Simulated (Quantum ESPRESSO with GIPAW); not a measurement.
# From a shielding tensor to span, skew and asymmetry: 17O in Na6S2ClO8F (Sulphohalite)

A GIPAW calculation (PBEsol, plane-wave PAW, Quantum ESPRESSO with GIPAW in a patched development version; no macroscopic shape term) gives this shielding tensor, in ppm and Cartesian axes, for one O site of Na6S2ClO8F (Sulphohalite) (atom 11; non-bridging on S; 4 neighbours; site symmetry 3m):

```
     81.06       45.99      -45.99
     45.99       81.06      -45.99
    -45.99      -45.99       81.06
```

The cell is the Fm-3m form of a database entry, atoms relaxed, static and at 0 K.

**Task.** Find the isotropic shielding, the principal values, span and skew, and the reduced anisotropy and asymmetry.

1. The isotropic value is a third of the trace: (81.06 + 81.06 + 81.06) / 3 = 81.1 ppm.

2. Line positions depend to first order on the symmetric part alone, (σ + σᵀ)/2, which here differs from the tensor by rounding at most. Less the isotropic value it is

```
      0.00       45.99      -45.99
     45.99        0.00      -45.99
    -45.99      -45.99        0.00
```

3. For this traceless matrix D, let p = tr(D²)/6 = 2115 and q = det(D)/2 = 97273. With φ = arccos(q / p^(3/2)) / 3 = 0.00°, the eigenvalues are 2√p cos(φ + 120°·m): 92.0, -46.0 and -46.0. So σ11 = 35.1, σ22 = 35.1 and σ33 = 173.0 ppm.

4. Span Ω = σ33 − σ11 = 138.0 ppm. Skew κ = 3(σ_iso − σ22)/Ω = 1.00.

5. In the Haeberlen order, zz is the value farthest from σ_iso (173.0), yy the nearest (35.1). The reduced anisotropy is σ_zz − σ_iso = 92.0 ppm and η = (σ_yy − σ_xx)/(σ_zz − σ_iso) = 0.00. η = 0 and κ = ±1 follow from the axis through the site.

6. From the shielding alone, a static powder pattern of a rigid site is 138.0 ppm wide, with its peak 138.0 ppm from the most shielded edge; the quadrupolar coupling of this nucleus reshapes it and can swamp it.

Wall times in the study that this comes from, which may hold more runs than are used here (PBEsol, Na6S2ClO8F, 18 atoms, k-mesh 3×3×3, cutoff 75 Ry), all on 4 MPI ranks of Arm Neoverse V1, shared host:

| program | run | wall time |
| --- | --- | --- |
| Quantum ESPRESSO | SCF | 3.3 min |
| Quantum ESPRESSO's gipaw.x | NMR shieldings | 32 min |

Each time is that of one step. Some steps read the files of earlier runs, which need not all be listed here.

[Banner, clock, file and message-heading lines were taken out of the pw.x and gipaw.x logs.]

[Logs are printed without paths, hosts, clocks, repeated set-up lines and the standing remarks that a program may print on its own settings, such as how far it seeks lower states.]

[Hosts, paths, dates, database ids (printed as entryN), source tags and the programs' standing remarks are cut or masked in the printed files.]

[This study's Quantum ESPRESSO runs used a patched development version (8.0dev).]
